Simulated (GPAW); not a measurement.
An input for GPAW 26.7.0 (FeS2 (Pa-3)):

```python
import json
import numpy as np
from gpaw.mpi import world
from gpaw import GPAW

calc = GPAW('gs.gpw').fixed_density(kpts={'size': (4, 4, 4), 'gamma': True},
    nbands=432,
    convergence={'bands': 371},
    txt='nscf.txt')
calc.write('full.gpw', mode='all')
res = {}
kpts = calc.get_ibz_k_points()
res['kpts'] = kpts
res['eigenvalues'] = [calc.get_eigenvalues(kpt=k) for k in range(len(kpts))]
res['n_electrons'] = calc.get_number_of_electrons()

if world.rank == 0:
    with open('result.json', 'w') as f:
        json.dump(res, f, default=lambda x: x.tolist())
```

```sh
mpirun -n 4 gpaw python run.py
```

The stored states that it reads are on a 4×4×4 mesh. The structure is cubic, space group Pa-3 (No. 205). The conventional cell has a = 5.418 Å, b = 5.418 Å, c = 5.418 Å, α = 90.00°, β = 90.00°, γ = 90.00°. Nearest to Fe lie 6 S at 2.26 Å. S has 1 S at 2.16 Å and 3 Fe at 2.26 Å nearest. Farther neighbours and most contacts between anions are not listed.

Q: How long will it take on 4 MPI ranks of AMD EPYC 7R43, shared host, and how much memory?

It took 6.5 min; on shared hardware allow 3.2 min to 13 min. Peak host memory was 2.0 GiB.

[Paths, hosts, dates, memory and timing lines, banners, echoed tables and standing remarks are left out of the program output.]

[Logs are printed without paths, hosts, clocks, repeated set-up lines and the standing remarks that a program may print on its own settings, such as how far it seeks lower states.]

[Runs of the session that timed out or met a known fault of the program may be left out.]

[Hosts, paths, dates, database ids (printed as entryN), source tags and the programs' standing remarks are cut or masked in the printed files.]
